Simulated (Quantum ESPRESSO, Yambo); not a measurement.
Two runs on GaP (F-43m).

```xyz
2
Lattice="0.0000 2.7252 2.7252 2.7252 0.0000 2.7252 2.7252 2.7252 0.0000" Properties=species:S:1:pos:R:3 pbc="T T T"
Ga    0.0000    0.0000    0.0000
P     1.3626    1.3626    1.3626
```

The cell and positions come from the Crystallography Open Database and are kept as given unless a step says otherwise.

The first (Yambo, G0W0 on PBE, norm-conserving files, 4×4×4 mesh, 100 bands, screening to 129.3 eV, Godby-Needs plasmon pole) moved the gap on the mesh from 1.65 eV to 2.15 eV.

Q: What gap does the second give (Yambo, evGW on PBE, norm-conserving files, 4×4×4 mesh, 100 bands, screening to 129.3 eV, Godby-Needs plasmon pole, carried to self-consistency)?

2.33 eV, that is +0.18 eV from the first. Updating W too weakens the screening and widens the gap further.

A denser mesh or path gives a starting gap of 1.59 eV: the GW mesh misses a band edge, so its gaps are not the fundamental one.

The 4×4×4 mesh is coarse for this cell, which bears on the long-range parts of exchange and screening.

Measured cost of this study's runs, whether or not they are used above (PBE, GaP, 2 atoms, cutoff 72 Ry), all on 4 MPI ranks of Arm Neoverse V1, shared host:

| program | run | k-mesh | bands | runs | wall time |
| --- | --- | --- | --- | --- | --- |
| Quantum ESPRESSO's pw.x | SCF | 6×6×6 | – | 1 | 3.4 s |
| Quantum ESPRESSO's pw.x | states at fixed density | 4×4×4 | 100 | 1 | 4.7 s |

Each time is that of one step. Some steps read the files of earlier runs, which need not all be listed here.

[Paths, hosts, dates, memory and timing lines, banners, echoed tables and standing remarks are left out of the program output.]

[Logs are printed without paths, hosts, clocks, repeated set-up lines and the standing remarks that a program may print on its own settings, such as how far it seeks lower states.]

[Runs of the session that timed out or met a known fault of the program may be left out.]

[Hosts, paths, dates, database ids (printed as entryN), source tags and the programs' standing remarks are cut or masked in the printed files.]

[This study's Quantum ESPRESSO runs used version 7.5.]
